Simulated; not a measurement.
# Collinear magnetic orders of EuCuBi

Aim: find out whether EuCuBi carries moments, and which collinear order costs least.

Main program and level: unnamed code; PBEsol with U = 6 eV on Eu f; plane-wave spin-polarised DFT, collinear, default PAW files, self-consistent single point.

**1. The structure**

Symmetry: P6_3/mmc, No. 194, hexagonal system. Conventional cell: a = 4.668 Å, b = 4.668 Å, c = 8.587 Å, α = 90.00°, β = 90.00°, γ = 120.00°. Nearest to Eu lie 6 Bi at 3.45 Å and 6 Cu at 3.45 Å. Cu has 3 Bi at 2.70 Å and 6 Eu at 3.45 Å nearest. Bi has 3 Cu at 2.70 Å and 6 Eu at 3.45 Å nearest. Farther neighbours are not listed.

Coordinates:

```cif
data_structure
_symmetry_space_group_name_H-M 'P 1'
_symmetry_Int_Tables_number 1
_cell_length_a 4.6681
_cell_length_b 4.6681
_cell_length_c 8.5873
_cell_angle_alpha 90.000
_cell_angle_beta 90.000
_cell_angle_gamma 120.000
_cell_volume 162.05
loop_
_atom_site_label
_atom_site_type_symbol
_atom_site_fract_x
_atom_site_fract_y
_atom_site_fract_z
_atom_site_occupancy
Eu1 Eu 0.00000 0.00000 0.50000 1
Eu2 Eu 0.00000 0.00000 0.00000 1
Cu3 Cu 0.33333 0.66667 0.75000 1
Cu4 Cu 0.66667 0.33333 0.25000 1
Bi5 Bi 0.66667 0.33333 0.75000 1
Bi6 Bi 0.33333 0.66667 0.25000 1
```

**2. Order 1, typed as ferro ++**

The first start has every moment pointing the same way.

input.yaml

```yaml
crystal:
  lattice:
    - [4.6680521653, 0.0, 0.0]
    - [-2.3340260827, 4.0426517614, 0.0]
    - [0.0, 0.0, 8.587256]
  atoms:
    - { symbol: Eu, position: [0.0, 0.0, 0.5], spin: 7.0 }
    - { symbol: Eu, position: [0.0, 0.0, 0.0], spin: 7.0 }
    - { symbol: Cu, position: [0.33333333, 0.66666667, 0.75] }
    - { symbol: Cu, position: [0.66666667, 0.33333333, 0.25] }
    - { symbol: Bi, position: [0.66666667, 0.33333333, 0.75] }
    - { symbol: Bi, position: [0.33333333, 0.66666667, 0.25] }
magnetization:
  spin_polarized: true
kpoints:
  mp_grid: { grid: [8, 8, 4] }
hamiltonian:
  xc: pbesol
  hubbard: { sites: [{ species: Eu, l: f, u_eff: 6.0 }] }
scf:
  occupations: { method: fermi_dirac, width: 0.05 }
  lower_state_search: "off"
checkpoint:
  write: ground.run
  compress: false
  write_wavefunctions: false
  write_every: 100000
output:
  write_density: true
  write_potential: true
  elf: true
  volumetric_format: npy
```

Started as:

```bash
$ dft run input.yaml --threads 8 --pin off --max-ram 15360MiB --backend cpu --events-out ev --progress --plain --runs-dir out
```

Numbers of over 12 decimals in the logs are rounded to 6 here.

The program printed:

```text
Eu: projections on atomic orbitals take those of the free atom [Kr 4d10] 4f7 5s2 5p6 5d0 6s2, of charge +0.00 (hamiltonian.pseudopotentials.projection_atoms); the dataset's partial waves leave at most 1.0e-3 of an orbital's norm unspanned inside its sphere
Cu: projections on atomic orbitals take those of the free atom [Ne] 3s2 3p6 3d10 4s1, of charge +0.00 (hamiltonian.pseudopotentials.projection_atoms); the dataset's partial waves leave at most 2.0e-6 of an orbital's norm unspanned inside its sphere
Bi: projections on atomic orbitals take those of the free atom [Xe 4f14] 5d10 6s2 6p3, of charge +0.00 (hamiltonian.pseudopotentials.projection_atoms); the dataset's partial waves leave at most 4.7e-5 of an orbital's norm unspanned inside its sphere
Engine: dft, aarch64-unknown-linux-gnu
Pseudopotentials: kind: paw
Pseudopotential: Eu, paw, valence charge 17, recommended cutoff 420 eV (normal), Eu.paw
Pseudopotential: Cu, paw, valence charge 19, recommended cutoff 420 eV (normal), Cu.paw
Pseudopotential: Bi, paw, valence charge 15, recommended cutoff 420 eV (normal), Bi.paw
Functional definition: PBEsol
  exchange = pbesol_x
  correlation = pbesol_c
Crystal: 6 atoms, lattice volume = 162.053 Å³
Basis set: ecut = 420 eV, 3179 PW (Γ)
Bands: 70, of which v1, the nominal top of the filled ones, is band 51 counted from 1 (50 counted from 0)
Symmetry: 24 space group operations
Space group: P63/mmc (ITA 194), of the structure as read, at distance tolerance 5.5e-5 Å
Magnetic group: BNS 194.263 (UNI 1493), of the structure as read, at distance tolerance 5.5e-5 Å
k-points: 30 of 256
Non-local potential: Eu, projectors of the file, l = 0: 3, l = 1: 2, l = 2: 2, l = 3: 3
Non-local potential: Cu, projectors of the file, l = 0: 3, l = 1: 2, l = 2: 3, l = 3: 1
Non-local potential: Bi, projectors of the file, l = 0: 2, l = 1: 2, l = 2: 2, l = 3: 2
PAW form: soft (Blöchl's): semilocal exchange-correlation on the pseudo side does not see the compensation charge
PAW frozen core: Eu, regenerated for the run's functional, and the local potential with it (the file was generated under x = pbe(κ = 0.804, μ = 0.219515), c = pbe(β = 0.066725))
PAW frozen core: Cu, regenerated for the run's functional, and the local potential with it (the file was generated under x = pbe(κ = 0.804, μ = 0.219515), c = pbe(β = 0.066725))
PAW frozen core: Bi, regenerated for the run's functional, and the local potential with it (the file was generated under x = pbe(κ = 0.804, μ = 0.219515), c = pbe(β = 0.066725))
PAW one-centre angular grid: Eu, 590 points (default); XC on 64 Gauss nodes
PAW one-centre angular grid: Cu, 590 points (default); XC on 64 Gauss nodes
PAW one-centre angular grid: Bi, 590 points (default); XC on 64 Gauss nodes
Initial density: superposition of atomic densities (chi_scale 0.1, normalization cell)
Starting moments: Σ|m| = 14 μB on 2 of 6 sites
Initial wavefunctions: pseudopotential atomic-orbital guess
Functional: x = pbesol(κ = 0.804, μ = 0.123457), c = pbesol(β = 0.046)
SCF iter   1: F=—  HF=-54992.777692 eV  |F-HF|=—  |Δ(HF+E_count)|=         —  Δρ=2.53e-1 (↑2.53e-1 ↓1.89e-1)  dr2=5.40e1  dr2_m=5.95e1  M=14.753 μB ∫|m|=15.977 μB  β_m=1.00  ethr=3.10e-3  ⟨swp⟩=6.2  Hψ=14642  notcnv=0  defer=6
preconditioner: auto → Kerker (q_TF=auto, 2.526 Å⁻¹)  [metal: Δε(μ)=0.018 eV  Ē_g=13.550 eV  σ=0.050 eV  W_gap=0.09  n_scr=36 (ndim 8)  ℏωp=26.4 eV  f_vac=0.000  D(μ)=5.32/eV (n_scr^D=36)]
spin=Collinear: Kerker preconditioning applied to the charge; magnetization (m = ρ↑ − ρ↓) channel mixes plain (no charge-response kernel on spin).
SCF iter   2: F=—  HF=-54976.684722 eV  |F-HF|=—  |Δ(HF+E_count)|=    1.61e1  Δρ=6.90e-2 (↑6.90e-2 ↓3.54e-2)  dr2=6.73e0  dr2_m=1.43e0  M=14.055 μB ∫|m|=14.575 μB  β_m=1.00  ethr=3.10e-3  ⟨swp⟩=4.0  Hψ=11519  notcnv=0  defer=426
preconditioner: auto → Resta (q_TF=auto, 2.526 Å⁻¹)  ε∞=4.2  [insulator: Δε(μ)=0.136 eV  Ē_g=14.748 eV  σ=0.050 eV  W_gap=0.55  n_scr=36 (ndim 8)  ℏωp=26.4 eV  f_vac=0.000  D(μ)=0.44/eV (n_scr^D=0)  ε∞_Penn≈4.2]
spin=Collinear: Resta preconditioning applied to the charge; magnetization (m = ρ↑ − ρ↓) channel mixes plain (no charge-response kernel on spin).
SCF iter   3: F=—  HF=-54983.499386 eV  |F-HF|=—  |Δ(HF+E_count)|=    6.81e0  Δρ=1.98e-2 (↑1.98e-2 ↓8.30e-3)  dr2=9.07e-1  dr2_m=9.00e-2  M=14.045 μB ∫|m|=14.427 μB  β_m=1.00  ethr=3.10e-3  ⟨swp⟩=2.9  Hψ=8816  notcnv=0  defer=433
SCF iter   4: F=—  HF=-54987.888859 eV  |F-HF|=—  |Δ(HF+E_count)|=    4.39e0  Δρ=1.36e-2 (↑1.36e-2 ↓1.27e-2)  dr2=7.50e-1  dr2_m=1.51e-2  M=14.041 μB ∫|m|=14.362 μB  β_m=1.00  ethr=8.89e-4  ⟨swp⟩=3.6  Hψ=9396  notcnv=0  defer=416
SCF iter   5: F=—  HF=-54990.636057 eV  |F-HF|=—  |Δ(HF+E_count)|=    2.75e0  Δρ=4.78e-3 (↑4.78e-3 ↓3.68e-3)  dr2=8.13e-2  dr2_m=2.25e-3  M=14.042 μB ∫|m|=14.347 μB  β_m=0.30  ethr=7.35e-4  ⟨swp⟩=2.5  Hψ=6948  notcnv=0  defer=416
Mixer restart at iter 5: flushing history
spin-set hold released at iteration 5 (site moments contracting): the magnetisation degrees of freedom join the quasi-Newton model from the next iteration; the mixer history was flushed
SCF iter   6: F=—  HF=-54991.920723 eV  |F-HF|=—  |Δ(HF+E_count)|=    1.28e0  Δρ=3.32e-3 (↑2.86e-3 ↓3.32e-3)  dr2=4.54e-2  dr2_m=3.18e-3  M=14.042 μB ∫|m|=14.338 μB  β_m=0.63  ethr=7.97e-5  ⟨swp⟩=2.1  Hψ=7762  notcnv=0  defer=416
SCF iter   7: F=—  HF=-54993.110545 eV  |F-HF|=—  |Δ(HF+E_count)|=    1.19e0  Δρ=8.46e-3 (↑8.46e-3 ↓7.12e-3)  dr2=2.37e-1  dr2_m=6.54e-3  M=14.040 μB ∫|m|=14.297 μB  β_m=0.47  ethr=4.45e-5  ⟨swp⟩=3.5  Hψ=8254  notcnv=0  defer=416
SCF iter   8: F=—  HF=-54993.061920 eV  |F-HF|=—  |Δ(HF+E_count)|=   4.86e-2  Δρ=2.15e-3 (↑2.15e-3 ↓1.27e-3)  dr2=2.24e-3  dr2_m=4.08e-3  M=14.041 μB ∫|m|=14.311 μB  β_m=0.71  ethr=4.45e-5  ⟨swp⟩=2.2  Hψ=8674  notcnv=0  defer=410
SCF iter   9: F=—  HF=-54993.065062 eV  |F-HF|=—  |Δ(HF+E_count)|=   3.14e-3  Δρ=5.56e-4 (↑4.83e-4 ↓5.56e-4)  dr2=1.35e-3  dr2_m=4.47e-5  M=14.042 μB ∫|m|=14.316 μB  β_m=0.68  ethr=2.20e-6  ⟨swp⟩=2.4  Hψ=7576  notcnv=0  defer=410
SCF iter  10: F=—  HF=-54993.064847 eV  |F-HF|=—  |Δ(HF+E_count)|=   2.15e-4  Δρ=5.23e-4 (↑5.23e-4 ↓2.64e-4)  dr2=4.20e-4  dr2_m=1.06e-4  M=14.042 μB ∫|m|=14.315 μB  β_m=0.60  ethr=1.32e-6  ⟨swp⟩=2.3  Hψ=6890  notcnv=0  defer=410
SCF iter  11: F=—  HF=-54993.064770 eV  |F-HF|=—  |Δ(HF+E_count)|=   7.62e-5  Δρ=2.24e-4 (↑2.24e-4 ↓1.74e-4)  dr2=1.33e-4  dr2_m=1.12e-5  M=14.042 μB ∫|m|=14.317 μB  β_m=0.80  ethr=4.12e-7  ⟨swp⟩=2.0  Hψ=4594  notcnv=0  defer=410
SCF iter  12: F=—  HF=-54993.064754 eV  |F-HF|=—  |Δ(HF+E_count)|=   1.67e-5  Δρ=3.25e-5 (↑3.25e-5 ↓1.50e-5)  dr2=2.14e-6  dr2_m=4.69e-7  M=14.042 μB ∫|m|=14.317 μB  β_m=0.90  ethr=1.30e-7  ⟨swp⟩=2.0  Hψ=5005  notcnv=0  defer=410
SCF iter  13: F=—  HF=-54993.064727 eV  |F-HF|=—  |Δ(HF+E_count)|=   2.63e-5  Δρ=3.78e-6 (↑3.40e-6 ↓3.78e-6)  dr2=1.11e-7  dr2_m=1.03e-9  M=14.042 μB ∫|m|=14.318 μB  β_m=0.92  ethr=2.10e-9  ⟨swp⟩=2.2  Hψ=5786  notcnv=0  defer=410
SCF iter  14: F=-54993.064727 eV  HF=-54993.064727 eV  |F-HF|=7.60e-9  |Δ(HF+E_count)|=   3.63e-8  Δρ=2.09e-6 (↑2.09e-6 ↓1.70e-6)  dr2=1.66e-8  dr2_m=1.26e-10  M=14.042 μB ∫|m|=14.318 μB  ethr=9.80e-11  ⟨swp⟩=13.7  Hψ=18571  notcnv=0
SCF 1 converged in 14 iterations: F = -54993.064727 eV  dr2 = 1.66e-8
  greatest PAW one-centre occupation: 1.000 electrons in one spin orbital (limit 2), on the Eu atom at site 1 (counted from 0), in its partial waves of l = 0
SCF converged after 14 iterations
Magnetization: 14.0421 μB (58.0211 up, 43.9789 down)
Absolute magnetization: 14.3206 μB (∫|ρ↑−ρ↓|, with the PAW one-centre terms)
Spin contamination: 0.0239 ħ² per cell (⟨S²⟩ above its minimum at these occupations)
Per-site moments (μB) at R_I (Å): [(6.950820, 1.421323), (6.950820, 1.421323), (-0.017205, 1.111729), (-0.017205, 1.111729), (-0.028478, 1.111729), (-0.028478, 1.111729)]
Free energy (F): -54993.064727 eV
Harris-Foulkes:  -54993.064727 eV  (|F-HF|=7.60e-9)
Internal energy: -54993.061244 eV  (E = F + TS)
E sigma→0 (E₀):  -54993.062986 eV
Entropy (-TS):   -0.003483 eV (-0.581 meV/atom)
Fermi energy:    11.413298 eV
--- Per-component energies (eV) ---
  E_band       = -1108.093767
  E_kinetic    = 1908.614816
  E_local      = -17635.960032  (includes V_loc(G=0)·N_el)
  E_nonlocal   = 2883.329492
  E_hartree    = 7325.523690
  E_xc         = -823.601305
  E_vxc        = -915.453057  (∫ρ·V_xc dr)
  E_hubbard    = 0.180559  (on-site DFT+U / exact-exchange correction)
  E_vhub       = -41.569082  (the Hubbard potential's part of the band-sum identity)
  E_paw        = -36869.480018  (= ΣΔE_a)
  E_vpaw       = -1958.120231  (= ΣTr[D̂ρ^β])
  E_aug_tail   = -0.000407  (compensation charges beyond the density's cutoff)
  E_ewald      = -11783.433609
  E_core_change = 1.765571  (= ΣΔE_core)
  E_smearing   = -0.003483  (= −TS)
  E_closure    = 0.000000  (closes the sum)
  Σ components = -54993.064727   (vs F -54993.064727, Δ=0.00e0)
--- Band table (eV; the first three rows and the last of 60) ---
  k-point 0 ↑: bands = [... 47 lower, 9.1456, 9.1551, 9.1567, 9.1609, 9.2087, 9.2087, 10.6627, 10.6627, ... 15 higher]
  k-point 1 ↑: bands = [... 47 lower, 9.1450, 9.1554, 9.1565, 9.1695, 9.1695, 9.2005, 10.1691, 10.7989, ... 15 higher]
  k-point 2 ↑: bands = [... 47 lower, 9.1444, 9.1444, 9.1444, 9.1559, 9.1559, 9.4514, 9.4514, 11.1702, ... 15 higher]
  k-point 29 ↓: bands = [... 47 lower, 14.6998, 15.0910, 15.0910, 15.8010, 15.8010, 16.1823, 16.1823, 16.8764, ... 15 higher]
Occupation matrices written to <dir>
```

The job ended after 8.8 s (8 threads of Arm Neoverse V2, shared host; peak memory 1.3 GiB; 63 s of CPU time).

Site moment by atom:

| atom | site moment (μB) |
| --- | --- |
| Eu1 | 6.95 |
| Eu2 | 6.95 |
| Cu3 | -0.02 |
| Cu4 | -0.02 |
| Bi5 | -0.03 |
| Bi6 | -0.03 |

The run ends ferromagnetic, with moments up to 6.95 μB.

Spin density in the ac plane at fractional y = 0.333, with atoms of Cu and Bi within 0.2 Å of it.

Ten even steps from '_' (-4.23 × 1e-2 e/Å³) to '@' (1.81 × 1e-2 e/Å³), each cell a mean:
```
%%@@@@@@%%%%######**########
%%%%%%%%%%####**********####
##%%%%%%####******++++****##
############****************
##########******************
**######********************
**########******************
##########******************
############****++++++****##
##%%%%%%%%####**********####
%%@@@@@@%%######******######
%%@@@@@@%%%%################
%%@@@@@@%%%%################
%%%%%%%%%%##################
####%%######################
################********####
**########********++++******
****##**********==__--******
****####********++::==******
##############************##
##################**########
##%%%%%%%%##################
%%%%@@@@%%%%################
%%@@@@@@%%%%##############%%
```
Columns run along a (4.7 Å), rows up along c (8.6 Å). Atoms in or near the plane, at fractional coordinates: Cu at (0.67, 0.25), Bi at (0.67, 0.75).

Valence density in the ac plane at fractional y = 0.333, with atoms of Cu and Bi within 0.2 Å of it. It is the smooth field of the valence electrons, not physical close to the nuclei.

Ten steps, logarithmic in the rise over the least value, from '0' (0 e/Å³) to '9' (50 e/Å³), each cell a mean:
```
00000000000000
00000000000000
00000000111000
00000001232110
00000013454310
00000013565420
00000013555310
00000012343210
00000001121100
00000000000000
00000000000000
00000000000000
00000000000000
00000000000000
00000000000000
00000000222100
00000002576310
00000003798410
00000003797410
00000001343100
00000000010000
00000000000000
00000000000000
00000000000000
```
Columns run along a (4.7 Å), rows up along c (8.6 Å). Atoms in or near the plane, at fractional coordinates: Cu at (0.67, 0.25), Bi at (0.67, 0.75).

ELF in the ac plane at fractional y = 0.333, with atoms of Cu and Bi within 0.2 Å of it. It is the smooth field of the valence electrons, not physical close to the nuclei.

Ten even steps from '0' (0.05) to '9' (0.84), each cell a mean:
```
00000013444310
00000135666541
10001355555554
32123454444455
43233544211445
43234443010244
43234444100345
32223554333445
21112455555554
00000246666652
00000014555420
00000001222100
00000000111000
00000011111110
21111221111122
44444321111123
44444321353113
45454312697213
45454311485213
44444321222113
22222221111122
10000111111111
00000000111100
00000001111100
```
Columns run along a (4.7 Å), rows up along c (8.6 Å). Atoms in or near the plane, at fractional coordinates: Cu at (0.67, 0.25), Bi at (0.67, 0.75).

**3. Run 2 (antiferro +−)**

Now an order with opposed moments, at the same cutoff and smearing.

Changes to input.yaml since step 2:

```diff
@@ -7,3 +7,3 @@
     - { symbol: Eu, position: [0.0, 0.0, 0.5], spin: 7.0 }
-    - { symbol: Eu, position: [0.0, 0.0, 0.0], spin: 7.0 }
+    - { symbol: Eu, position: [0.0, 0.0, 0.0], spin: -7.0 }
     - { symbol: Cu, position: [0.33333333, 0.66666667, 0.75] }
@@ -27,6 +27 @@
   write_every: 100000
-output:
-  write_density: true
-  write_potential: true
-  elf: true
-  volumetric_format: npy
```

The program printed:

```text
[...]
Crystal: 6 atoms, lattice volume = 162.053 Å³
Basis set: ecut = 420 eV, 3179 PW (Γ)
Bands: 70, of which v1, the nominal top of the filled ones, is band 51 counted from 1 (50 counted from 0)
Symmetry: 12 space group operations
[...]
k-points: 35 of 256
[...]
Starting moments: Σ|m| = 14 μB on 2 of 6 sites
Starting magnetic order: altermagnet, g-wave, bulk spin-momentum locking; spin-degenerate planes through Γ normal to [0 0 1], [1 -1 0], [1 2 0], [2 1 0] of the run's lattice
[...]
SCF iter   1: F=—  HF=-54992.802333 eV  |F-HF|=—  |Δ(HF+E_count)|=         —  Δρ=2.21e-1 (↑2.21e-1 ↓2.21e-1)  dr2=4.97e1  dr2_m=5.92e1  M=0.000 μB ∫|m|=15.457 μB  β_m=1.00  ethr=3.10e-3  ⟨swp⟩=5.9  Hψ=17391  notcnv=0  defer=72
[...]
SCF iter  15: F=-54993.068435 eV  HF=-54993.068435 eV  |F-HF|=2.56e-8  |Δ(HF+E_count)|=   7.71e-8  Δρ=3.11e-6 (↑3.11e-6 ↓3.10e-6)  dr2=6.77e-8  dr2_m=6.50e-11  M=-0.000 μB ∫|m|=14.373 μB  ethr=9.80e-11  ⟨swp⟩=14.2  Hψ=25944  notcnv=0
SCF 1 converged in 15 iterations: F = -54993.068435 eV  dr2 = 6.77e-8
[...]
SCF converged after 15 iterations
Magnetization: -0.0000 μB (51.0000 up, 51.0000 down)
Absolute magnetization: 14.3812 μB (∫|ρ↑−ρ↓|, with the PAW one-centre terms)
[...]
Per-site moments (μB) at R_I (Å): [(6.965957, 1.421323), (-6.965958, 1.421323), (1.2851857276950843e-8, 1.111729), (1.2851857025757344e-8, 1.111729), (1.5888562475917333e-8, 1.111729), (1.5888561696060435e-8, 1.111729)]
Free energy (F): -54993.068435 eV
[...]
Internal energy: -54993.064395 eV  (E = F + TS)
E sigma→0 (E₀):  -54993.066415 eV
Entropy (-TS):   -0.004041 eV (-0.673 meV/atom)
Fermi energy:    11.483718 eV
[...]
Occupation matrices written to <dir>
```

Wall time 9.1 s (8 threads); peak memory 1.4 GiB; 66 s of CPU time.

Site moment by atom:

| atom | site moment (μB) |
| --- | --- |
| Eu1 | 6.97 |
| Eu2 | -6.97 |
| Cu3 | 0.00 |
| Cu4 | 0.00 |
| Bi5 | 0.00 |
| Bi6 | 0.00 |

The run ends antiferromagnetic, with moments up to 6.97 μB, 0.618 meV an atom below the first run in free energy.

**4. Start 3: antiferro q=(0,1/2,0) +−+−**

Wavevectors q are in fractions of the reciprocal vectors of the first cell as typed.

The cell is doubled to 12 atoms to hold this order.

input.yaml, the sections that differ from step 3:

```yaml
crystal:
  lattice:
    - [4.6680521653, 0.0, 0.0]
    - [-4.6680521654, 8.0853035228, 0.0]
    - [0.0, 0.0, 8.587256]
  atoms:
    - { symbol: Eu, position: [0.0, 0.0, 0.5], spin: 7.0 }
    - { symbol: Eu, position: [0.0, 0.5, 0.5], spin: -7.0 }
    - { symbol: Eu, position: [0.0, 0.0, 0.0], spin: 7.0 }
    - { symbol: Eu, position: [0.0, 0.5, 0.0], spin: -7.0 }
    - { symbol: Cu, position: [0.33333333, 0.333333335, 0.75] }
    - { symbol: Cu, position: [0.33333333, 0.833333335, 0.75] }
    - { symbol: Cu, position: [0.66666667, 0.166666665, 0.25] }
    - { symbol: Cu, position: [0.66666667, 0.666666665, 0.25] }
    - { symbol: Bi, position: [0.66666667, 0.166666665, 0.75] }
    - { symbol: Bi, position: [0.66666667, 0.666666665, 0.75] }
    - { symbol: Bi, position: [0.33333333, 0.333333335, 0.25] }
    - { symbol: Bi, position: [0.33333333, 0.833333335, 0.25] }
kpoints:
  mp_grid: { grid: [8, 4, 4] }
# magnetization, hamiltonian, scf, checkpoint: as in step 3
```

The program printed:

```text
[...]
Crystal: 12 atoms, lattice volume = 324.106 Å³
Basis set: ecut = 420 eV, 6341 PW (Γ)
Bands: 140, of which v1, the nominal top of the filled ones, is band 102 counted from 1 (101 counted from 0)
Symmetry: 8 space group operations
[...]
k-points: 39 of 128
[...]
Starting moments: Σ|m| = 28 μB on 4 of 12 sites
[...]
Free energy (F): -109986.136797 eV
[...]
Internal energy: -109986.129206 eV  (E = F + TS)
E sigma→0 (E₀):  -109986.133001 eV
Entropy (-TS):   -0.007590 eV (-0.633 meV/atom)
Fermi energy:    11.480112 eV
[...]
Occupation matrices written to <dir>
[key lines of the parts left out:]
SCF converged after 16 iterations
Magnetization: 0.0000 μB (102.0000 up, 102.0000 down)
```

It took 21 s on 8 threads; peak memory 3.9 GiB.

Site moment by atom:

| atom | site moment (μB) |
| --- | --- |
| Eu1 | 6.96 |
| Eu2 | -6.96 |
| Eu3 | 6.96 |
| Eu4 | -6.96 |
| Cu5 | 0.00 |
| Cu6 | 0.00 |
| Cu7 | 0.00 |
| Cu8 | 0.00 |
| Bi9 | -0.01 |
| Bi10 | 0.01 |
| Bi11 | 0.01 |
| Bi12 | -0.01 |

The run ends antiferromagnetic, with moments up to 6.96 μB, 0.612 meV an atom below the first run in free energy.

**5. Order 4, typed as antiferro q=(0,1/2,0) +−−+**

A self-consistent run from these starting moments shows which magnetic state they lead to.

This order needs a doubled cell of 12 atoms.

Changes to input.yaml since step 4:

```diff
@@ -8,4 +8,4 @@
     - { symbol: Eu, position: [0.0, 0.5, 0.5], spin: -7.0 }
-    - { symbol: Eu, position: [0.0, 0.0, 0.0], spin: 7.0 }
-    - { symbol: Eu, position: [0.0, 0.5, 0.0], spin: -7.0 }
+    - { symbol: Eu, position: [0.0, 0.0, 0.0], spin: -7.0 }
+    - { symbol: Eu, position: [0.0, 0.5, 0.0], spin: 7.0 }
     - { symbol: Cu, position: [0.33333333, 0.333333335, 0.75] }
```

The program printed:

```text
[...]
Crystal: 12 atoms, lattice volume = 324.106 Å³
Basis set: ecut = 420 eV, 6341 PW (Γ)
Bands: 140, of which v1, the nominal top of the filled ones, is band 102 counted from 1 (101 counted from 0)
Symmetry: 8 space group operations
[...]
k-points: 39 of 128
[...]
Starting moments: Σ|m| = 28 μB on 4 of 12 sites
[...]
Free energy (F): -109986.129758 eV
[...]
Internal energy: -109986.122083 eV  (E = F + TS)
E sigma→0 (E₀):  -109986.125921 eV
Entropy (-TS):   -0.007675 eV (-0.640 meV/atom)
Fermi energy:    11.488576 eV
[...]
Occupation matrices written to <dir>
[key lines of the parts left out:]
SCF converged after 16 iterations
Magnetization: 0.0000 μB (102.0000 up, 102.0000 down)
```

The job ended after 21 s (8 threads; peak memory 4 GiB; 2.7 min of CPU time).

The run ends antiferromagnetic, with moments up to 6.96 μB.

(Part 1 of 2 ends here.)

[Logs and program files are shortened in this print: banners, set-up blocks, solver, clock and traceback lines can be left out without a mark of their own.]

[Logs are printed without paths, hosts, clocks, repeated set-up lines and the standing remarks that a program may print on its own settings, such as how far it seeks lower states.]

[Hosts, paths, dates, database ids (printed as entryN), source tags and the programs' standing remarks are cut or masked in the printed files.]

[Where a cell is said to come from a database of computed structures, the database is the Materials Project.]
